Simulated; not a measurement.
# InF3 (R-3c): V_F, q = −1

How does the lattice of InF3 (R-3c) respond to V_F at charge −1, and which states lie at the filling edge? The model is a cell of 64 host atoms with 1 F taken out.

Main program and level: unnamed code; plane-wave PAW DFT, PBEsol; relaxation and single points of a defect supercell at fixed charge in a uniform background.

## (1) The starting structure

The cell holds 63 atoms: 16 In and 47 F. Cell: a = 11.500 Å, b = 11.500 Å, c = 11.500 Å, α = 55.9°, β = 55.9°, γ = 55.9°. It derives from InF3 (space group R-3c). Nearest the centre at fractional (0.313, 0.437, 0.625): In10 at 2.08 Å, In56 at 2.08 Å, F18 at 2.93 Å, F12 at 2.93 Å, F11 at 2.93 Å, F35 at 2.93 Å, F15 at 2.95 Å, F29 at 2.95 Å. The cell carries charge −1.

Coordinates:

```xyz
63
Lattice="5.3935 3.1140 9.6680 -5.3935 3.1140 9.6680 0.0000 -6.2279 9.6680" Properties=species:S:1:pos:R:3 pbc="T T T"
In    0.0000    0.0000    0.0000
In    0.0000    0.0000    7.2510
F     1.6810   -0.2024    8.4595
F    -1.0158   -1.3546    8.4595
F     0.6652   -1.5570    6.0425
F     1.0158    1.3546    6.0425
F    -1.6810    0.2024    6.0425
F    -0.6652    1.5570    8.4595
In    0.0000   -3.1140    4.8340
In    0.0000   -3.1140   12.0850
F     1.6810   -3.3163   13.2935
F    -1.0158   -4.4686   13.2935
F     0.6652   -4.6709   10.8765
F     1.0158   -1.7594   10.8765
F    -1.6810   -2.9116   10.8765
In   -2.6968    1.5570    4.8340
In   -2.6968    1.5570   12.0850
F    -1.0158    1.3546   13.2935
F    -3.7125    0.2024   13.2935
F    -2.0315    0.0000   10.8765
F    -1.6810    2.9116   10.8765
F    -4.3778    1.7594   10.8765
F    -3.3620    3.1140   13.2935
In   -2.6968   -1.5570    9.6680
In   -2.6968   -1.5570   16.9190
F    -1.0158   -1.7594   18.1275
F    -3.7125   -2.9116   18.1275
F    -2.0315   -3.1140   15.7105
F    -1.6810   -0.2024   15.7105
F    -4.3778   -1.3546   15.7105
F    -3.3620    0.0000   18.1275
In    2.6968    1.5570    4.8340
In    2.6968    1.5570   12.0850
F     4.3778    1.3546   13.2935
F     1.6810    0.2024   13.2935
F     3.3620    0.0000   10.8765
F     3.7125    2.9116   10.8765
F     1.0158    1.7594   10.8765
F     2.0315    3.1140   13.2935
In    2.6968   -1.5570    9.6680
In    2.6968   -1.5570   16.9190
F     4.3778   -1.7594   18.1275
F     1.6810   -2.9116   18.1275
F     3.3620   -3.1140   15.7105
F     3.7125   -0.2024   15.7105
F     1.0158   -1.3546   15.7105
F     2.0315    0.0000   18.1275
In    0.0000    3.1140    9.6680
In    0.0000    3.1140   16.9190
F     1.6810    2.9116   18.1275
F    -1.0158    1.7594   18.1275
F     0.6652    1.5570   15.7105
F     1.0158    4.4686   15.7105
F    -1.6810    3.3163   15.7105
F    -0.6652    4.6709   18.1275
In    0.0000    0.0000   14.5020
In    0.0000    0.0000   21.7530
F     1.6810   -0.2024   22.9615
F    -1.0158   -1.3546   22.9615
F     0.6652   -1.5570   20.5445
F     1.0158    1.3546   20.5445
F    -1.6810    0.2024   20.5445
F    -0.6652    1.5570   22.9615
```

Known beforehand: the electronic dielectric constant, (2.34, 2.34, 2.39), and the static one, (6.02, 6.02, 6.89), computed on the host (DFPT, PBEsol).

The cell's shortest repeat is 10.8 Å.

## (2) Relaxing the atoms, PBEsol

Each atom starts 0.05 Å or so off its site in a random direction: a symmetric start keeps its symmetry, and would miss off-centre moves and Jahn–Teller distortions. Forces are taken at one point at (¼, ¼, ¼). The cell holds 1 electron more than the neutral one, with a uniform background that keeps it neutral on the whole.

Contents of qm1.relax/input.yaml:

```yaml
crystal:
  lattice:
    - [2.69676967, 1.5569807, 4.83400227]
    - [-2.69676967, 1.5569807, 4.83400227]
    - [0.0, -3.11396139, 4.83400227]
  atoms:
    - { symbol: In, position: [0.0, 0.0, 0.0] }
    - { symbol: In, position: [0.5, 0.5, 0.5] }
    - { symbol: F, position: [0.87334069, 0.25, 0.62665931] }
    - { symbol: F, position: [0.25, 0.62665931, 0.87334069] }
    - { symbol: F, position: [0.37334069, 0.12665931, 0.75] }
    - { symbol: F, position: [0.75, 0.37334069, 0.12665931] }
    - { symbol: F, position: [0.12665931, 0.75, 0.37334069] }
    - { symbol: F, position: [0.62665931, 0.87334069, 0.25] }
  supercell: [2, 2, 2]
  defects: [{ vacancy: 15 }]
total_charge: -1
basis:
  ecutwfc: 420
  xc_grid: 2
hamiltonian:
  xc: pbesol
kpoints:
  mp_grid: { grid: [1, 1, 1], shift: [0.25, 0.25, 0.25] }
scf:
  occupations: { method: fixed }
  max_iter: 60
output:
  forces: true
  charged_corrections: { epsilon: [2.34, 2.34, 2.39], static_epsilon: [6.02, 6.02, 6.89] }
relax:
  f_tol: 0.01
  max_steps: 80
  random_displacement: { amplitude: 0.05, seed: 7769 }
checkpoint:
  write: "../qm1.relax.run"
  compress: false
  write_wavefunctions: true
  write_every: 100000
```

On the command line:

```console
dft run input.yaml --threads 4 --pin off --max-ram 6594MiB --backend cpu --events-out ev --progress --plain --runs-dir out
```

Numbers of over 12 decimals in the logs are rounded to 6 here.

The program printed:

```text
[... repeated set-up lines and file paths are left out, and long positions are rounded to six places ...]
Engine: dft, x86_64-unknown-linux-gnu
Pseudopotentials: kind: paw
Pseudopotential: In, paw, valence charge 13, recommended cutoff 420 eV (normal), In.paw
Pseudopotential: F, paw, valence charge 7, recommended cutoff 420 eV (normal), F.paw
Functional definition: PBEsol
  exchange = pbesol_x
  correlation = pbesol_c
Crystal: 63 atoms, lattice volume = 974.261 Å³
Basis set: ecut = 420 eV, 19017 PW (Γ), exchange–correlation on 160×160×160 points (8 copies of the dense FFT grid, shifted against one another)
Bands: 332, of which v1, the nominal top of the filled ones, is band 269 counted from 1 (268 counted from 0)
Symmetry: 1 space group operations
k-points: 1
Non-local potential: In, projectors of the file, l = 0: 2, l = 1: 2, l = 2: 2, l = 3: 2
Non-local potential: F, projectors of the file, l = 0: 2, l = 1: 2, l = 2: 1
PAW form: soft (Blöchl's): semilocal exchange-correlation on the pseudo side does not see the compensation charge
PAW frozen core: In, regenerated for the run's functional, and the local potential with it (the file was generated under x = pbe(κ = 0.804, μ = 0.219515), c = pbe(β = 0.066725))
PAW frozen core: F, regenerated for the run's functional, and the local potential with it (the file was generated under x = pbe(κ = 0.804, μ = 0.219515), c = pbe(β = 0.066725))
PAW one-centre angular grid: In, 590 points (default); XC on 64 Gauss nodes
PAW one-centre angular grid: F, 110 points (default); XC on 64 Gauss nodes
Initial density: superposition of atomic densities (neutral atoms scaled as one to the charged cell's electrons: chi_scale 0, normalization atom), corrected by the library's trained network
Initial wavefunctions: pseudopotential atomic-orbital guess
Functional: x = pbesol(κ = 0.804, μ = 0.123457), c = pbesol(β = 0.046)
SCF iter   1: F=—  HF=-126046.503971 eV  |F-HF|=—  |Δ(HF+E_count)|=         —  Δρ=2.07e-2  dr2=4.31e0  ethr=1.77e-3  ⟨swp⟩=5.0  Hψ=990  notcnv=0  defer=61
preconditioner: auto → Resta (q_TF=auto, 2.471 Å⁻¹)  ε∞=3.4  [insulator: Δε(μ)=1.511 eV  Ē_g=17.789 eV  n_scr=258 (ndim 8)  ℏωp=27.6 eV  f_vac=0.223  ε∞_Penn≈3.4]
SCF iter   2: F=—  HF=-126045.381152 eV  |F-HF|=—  |Δ(HF+E_count)|=    1.12e0  Δρ=4.75e-3  dr2=2.35e-1  ethr=8.02e-4  ⟨swp⟩=2.0  Hψ=461  notcnv=0  defer=61
SCF iter   3: F=—  HF=-126045.338278 eV  |F-HF|=—  |Δ(HF+E_count)|=   4.29e-2  Δρ=1.59e-3  dr2=3.31e-2  ethr=4.36e-5  ⟨swp⟩=3.0  Hψ=583  notcnv=0  defer=61
SCF iter   4: F=—  HF=-126045.332737 eV  |F-HF|=—  |Δ(HF+E_count)|=   5.54e-3  Δρ=6.22e-4  dr2=4.27e-3  ethr=6.15e-6  ⟨swp⟩=2.0  Hψ=496  notcnv=0  defer=61
SCF iter   5: F=—  HF=-126045.333447 eV  |F-HF|=—  |Δ(HF+E_count)|=   7.10e-4  Δρ=3.01e-4  dr2=7.72e-4  ethr=7.94e-7  ⟨swp⟩=2.0  Hψ=546  notcnv=0  defer=61
SCF iter   6: F=—  HF=-126045.333221 eV  |F-HF|=—  |Δ(HF+E_count)|=   2.27e-4  Δρ=1.49e-4  dr2=1.95e-4  ethr=1.43e-7  ⟨swp⟩=2.0  Hψ=601  notcnv=0  defer=57
SCF iter   7: F=—  HF=-126045.333285 eV  |F-HF|=—  |Δ(HF+E_count)|=   6.41e-5  Δρ=3.26e-5  dr2=1.86e-5  ethr=3.63e-8  ⟨swp⟩=2.0  Hψ=544  notcnv=0  defer=57
SCF iter   8: F=—  HF=-126045.333311 eV  |F-HF|=—  |Δ(HF+E_count)|=   2.66e-5  Δρ=1.82e-5  dr2=3.03e-6  ethr=4.65e-10  ⟨swp⟩=5.0  Hψ=1017  notcnv=0
SCF iter   9: F=-126045.333314 eV  HF=-126045.333314 eV  |F-HF|=1.36e-7  |Δ(HF+E_count)|=   2.38e-6  Δρ=9.89e-6  dr2=7.52e-7  ethr=4.65e-10  ⟨swp⟩=4.0  Hψ=979  notcnv=0
SCF 1 converged in 9 iterations: F = -126045.333314 eV  dr2 = 7.52e-7
  greatest PAW one-centre occupation: 0.993 electrons in one spin orbital (limit 2), on the In atom at site 48 (counted from 0), in its partial waves of l = 2
relax step   1: F+E_penalty+E_count = -126045.33331370 eV  Δ(F+E_penalty+E_count) = +0.000e0 eV  max|allowed force component| = 1.479e0 eV/Å  Δτ_max = 0.0000 Å  (9 SCF iters, dr2 threshold 2.50e-6 eV, accepted)
[... the SCF cycles and remarks between the steps are left out from here to the last step ...]
relax step   2: F+E_penalty+E_count = -126046.05790427 eV  Δ(F+E_penalty+E_count) = -7.246e-1 eV  max|allowed force component| = 5.372e-1 eV/Å  Δτ_max = 0.1034 Å  (6 SCF iters, dr2 threshold 1.00e-4 eV, accepted)
relax step   3: F+E_penalty+E_count = -126046.29194426 eV  Δ(F+E_penalty+E_count) = -2.340e-1 eV  max|allowed force component| = 3.775e-1 eV/Å  Δτ_max = 0.1326 Å  (7 SCF iters, dr2 threshold 1.80e-5 eV, accepted)
relax step   4: F+E_penalty+E_count = -126046.39594267 eV  Δ(F+E_penalty+E_count) = -1.040e-1 eV  max|allowed force component| = 4.104e-1 eV/Å  Δτ_max = 0.1406 Å  (7 SCF iters, dr2 threshold 1.88e-5 eV, accepted)
relax step   5: F+E_penalty+E_count = -126046.47841207 eV  Δ(F+E_penalty+E_count) = -8.247e-2 eV  max|allowed force component| = 2.180e-1 eV/Å  Δτ_max = 0.1999 Å  (6 SCF iters, dr2 threshold 8.32e-5 eV, accepted)
relax step   6: F+E_penalty+E_count = -126046.52444742 eV  Δ(F+E_penalty+E_count) = -4.604e-2 eV  max|allowed force component| = 1.422e-1 eV/Å  Δτ_max = 0.0644 Å  (6 SCF iters, dr2 threshold 1.34e-5 eV, accepted)
relax step   7: F+E_penalty+E_count = -126046.53037541 eV  Δ(F+E_penalty+E_count) = -5.928e-3 eV  max|allowed force component| = 9.409e-2 eV/Å  Δτ_max = 0.0583 Å  (6 SCF iters, dr2 threshold 5.70e-6 eV, accepted)
relax step   8: F+E_penalty+E_count = -126046.53464423 eV  Δ(F+E_penalty+E_count) = -4.269e-3 eV  max|allowed force component| = 3.999e-2 eV/Å  Δτ_max = 0.0313 Å  (6 SCF iters, dr2 threshold 3.77e-6 eV, accepted)
relax step   9: F+E_penalty+E_count = -126046.53710669 eV  Δ(F+E_penalty+E_count) = -2.462e-3 eV  max|allowed force component| = 4.940e-3 eV/Å  Δτ_max = 0.0092 Å  (7 SCF iters, dr2 threshold 2.89e-7 eV, accepted)
iter 1 solved again at ethr=9.01e-12 eV; its pass at ethr=3.10e-3 eV (dr2=4.85e-8 eV) is discarded
SCF iter   1: F=—  HF=-126046.537085 eV  |F-HF|=—  |Δ(HF+E_count)|=         —  Δρ=2.38e-6  dr2=4.84e-8  ethr=9.01e-12  ⟨swp⟩=1.0  Hψ=826  notcnv=0  defer=56
SCF iter   2: F=-126046.537107 eV  HF=-126046.537107 eV  |F-HF|=1.08e-8  |Δ(HF+E_count)|=   2.12e-5  Δρ=1.05e-6  dr2=1.62e-8  ethr=9.00e-12  ⟨swp⟩=3.0  Hψ=830  notcnv=0
SCF 10 converged in 2 iterations: F = -126046.537107 eV  dr2 = 1.62e-8
relax step  10: F+E_penalty+E_count = -126046.53710670 eV  Δ(F+E_penalty+E_count) = -1.153e-8 eV  max|allowed force component| = 4.942e-3 eV/Å  Δτ_max = 0.0000 Å  (2 SCF iters, accepted)
NSCF: frozen V_eff on 1 k-points
the band table was solved once a step of the walk had ended and its energy, with any forces and stress, was formed, with the checks that follow a solve (1366 applications of the Hamiltonian). They found nothing against the state; [...]
SCF converged after 2 iterations
Free energy (F): -126046.537107 eV
Harris-Foulkes:  -126046.537107 eV  (|F-HF|=1.08e-8)
Internal energy: -126046.537107 eV  (E = F + TS)
E sigma→0 (E₀):  -126046.537107 eV
Fermi energy:    3.622944 eV
--- Per-component energies (eV) ---
  E_band       = -3391.918573
  E_kinetic    = 13599.634396
  E_local      = -52653.503195  (includes V_loc(G=0)·N_el)
  E_nonlocal   = 9453.717913
  E_hartree    = 20315.688860
  E_xc         = -7053.461745
  E_vxc        = -6295.307239  (∫ρ·V_xc dr)
  E_paw        = -74574.348100  (= ΣΔE_a)
  E_vpaw       = -8127.935432  (= ΣTr[D̂ρ^β])
  E_aug_tail   = 0.096000  (compensation charges beyond the density's cutoff)
  E_ewald      = -35140.130479
  E_core_change = 5.769244  (= ΣΔE_core)
  E_smearing   = -0.000000  (= −TS)
  E_closure    = -0.000000  (closes the sum)
  E_deformation_potential = -11.154315  (in the stress; not in F)
  Σ components = -126046.537107   (vs F -126046.537107, Δ=0.00e0)
--- Forces (eV/Å), atoms counted from 1 ---
  atom   1  In     0.00283409    -0.00388121    -0.00019860
  atom   2  In     0.00044310     0.00088702     0.00132128
  [... 7 atoms left out ...]
  atom  10  In     0.00015776     0.00371516     0.00447637
  atom  11  F      0.00485526    -0.00142862     0.00410011
  atom  12  F     -0.00272651    -0.00169834     0.00318271
  [... 1 atom left out ...]
  atom  14  F      0.00179172     0.00201354    -0.00170415
  atom  15  F     -0.00185005     0.00036315    -0.00049367
  [... 2 atoms left out ...]
  atom  18  F     -0.00347535     0.00179463    -0.00494188
  [... 10 atoms left out ...]
  atom  29  F     -0.00337407    -0.00285196     0.00240711
  [... 5 atoms left out ...]
  atom  35  F      0.00431791     0.00150092    -0.00303311
  [... 10 atoms left out ...]
  atom  46  F      0.00203817    -0.00141814     0.00156097
  [... 9 atoms left out ...]
  atom  56  In    -0.00370660    -0.00308487    -0.00446315
  [... 7 atoms left out ...]
  max |Σ_I F_I| component: 1.78e-5 eV/Å
--- Charged-cell corrections in eV (Makov–Payne, q = -1.000 e, ε = [6.020, 6.020, 6.890]) ---
  F (periodic)     = -126046.537107  (uncorrected; the corrections below are reported, never added to it)
  E_corr1          = +0.333087  (monopole, q²α_M/2ε̄L, of the cell on which ε is isotropic)
  F Makov-Payne    = -126046.204019  (F + E_corr1; no measured alignment; for a localised charge, not one spread in a band: unchecked)
  no potential alignment in this run, which stands beside a crystal: run the host's input off dft write-host-input, and read the two finished runs by dft place-levels (neither reads a slab, a wire or a sheet, whose cell leaves a vacuum)
--- Band table (eV) ---
  k-point 0: bands = ["-19.3421", "-19.2158", "-19.1895", "-19.1744", [... 324 left out ...] "14.5008", "14.5672", "14.6296", "14.7501"]
--- Relaxed structure (10 steps of the walk, 10 accepted, 0 SCFs on fresh bases) ---
  F+E_penalty+E_count = -126046.53710670 eV   max|allowed force component| = 4.942e-3 eV/Å
  atoms:
    - { symbol: In, position: [0.009201, 0.008061, -0.010003] }
    - { symbol: In, position: [0.251152, 0.247956, 0.250440] }
    [... 7 atoms left out ...]
    - { symbol: In, position: [0.274156, 0.285765, 0.718907] }
    - { symbol: F, position: [0.447014, 0.112107, 0.812457] }
    - { symbol: F, position: [0.135528, 0.319721, 0.930017] }
    [... 1 atom left out ...]
    - { symbol: F, position: [0.379146, 0.190437, 0.551774] }
    - { symbol: F, position: [0.069907, 0.392636, 0.677337] }
    [... 2 atoms left out ...]
    - { symbol: F, position: [0.429475, 0.613634, 0.320983] }
    [... 10 atoms left out ...]
    - { symbol: F, position: [0.356535, 0.679235, 0.573655] }
    [... 5 atoms left out ...]
    - { symbol: F, position: [0.637117, 0.302103, 0.438566] }
    [... 10 atoms left out ...]
    - { symbol: F, position: [0.558744, 0.370047, 0.699217] }
    [... 9 atoms left out ...]
    - { symbol: In, position: [0.463471, 0.474986, 0.532066] }
    [... 7 atoms left out ...]
```

Run time: 1.7 min. Hardware: 4 threads of Intel Xeon Platinum 8488C (Sapphire Rapids), shared host; peak memory 2.1 GiB; 6.1 min of CPU time.

Step by step:

| step | energy less that of the first step (eV) | largest force component (eV/Å) |
| --- | --- | --- |
| 1 | 0.0000 | 1.4795 |
| 2 | -0.7246 | 0.5372 |
| 3 | -0.9586 | 0.3775 |
| 4 | -1.0626 | 0.4104 |
| 5 | -1.1451 | 0.2180 |
| 6 | -1.1911 | 0.1422 |
| 7 | -1.1971 | 0.0941 |
| 8 | -1.2013 | 0.0400 |
| 9 | -1.2038 | 0.0049 |
| 10 | -1.2038 | 0.0049 |

The atoms that moved most (Å, from the sites as typed, ahead of the random displacement, the mean shift of all atoms taken out):

| atom | dx | dy | dz | length |
| --- | --- | --- | --- | --- |
| In56 | -0.066 | -0.386 | -0.282 | 0.482 |
| In10 | -0.067 | 0.386 | 0.282 | 0.482 |
| F52 | -0.250 | -0.190 | -0.117 | 0.335 |
| F13 | -0.249 | 0.190 | 0.117 | 0.334 |
| F55 | 0.246 | 0.000 | 0.000 | 0.246 |
| F29 | -0.064 | -0.139 | -0.148 | 0.213 |
| F15 | -0.064 | 0.139 | 0.147 | 0.212 |
| F27 | 0.041 | 0.117 | 0.128 | 0.178 |

The largest force component ends at 0.0049 eV/Å, within the tolerance of 0.01 eV/Å. The energy fell by 1.20 eV, counted from the randomly displaced start.

Neighbours of the ideal centre at the end:

```
atom  distance (Å)
In56         1.605
In10         1.616
 F29         2.785
 F15         2.795
 F18         2.827
 F12         2.838
 F46         2.971
 F14         2.976
 F35         3.029
 F11         3.035
```

(Continued in part 2 of 3.)

[Logs are printed without paths, hosts, clocks, repeated set-up lines and the standing remarks that a program may print on its own settings, such as how far it seeks lower states.]

[Hosts, paths, dates, database ids (printed as entryN), source tags and the programs' standing remarks are cut or masked in the printed files.]

[A defect's name tells the site on which it was built; relaxed atoms can leave that site.]

[For some hosts the program warned that the k-mesh of the response run may be too coarse for force constants and the static dielectric constant; such warnings are not shown here.]
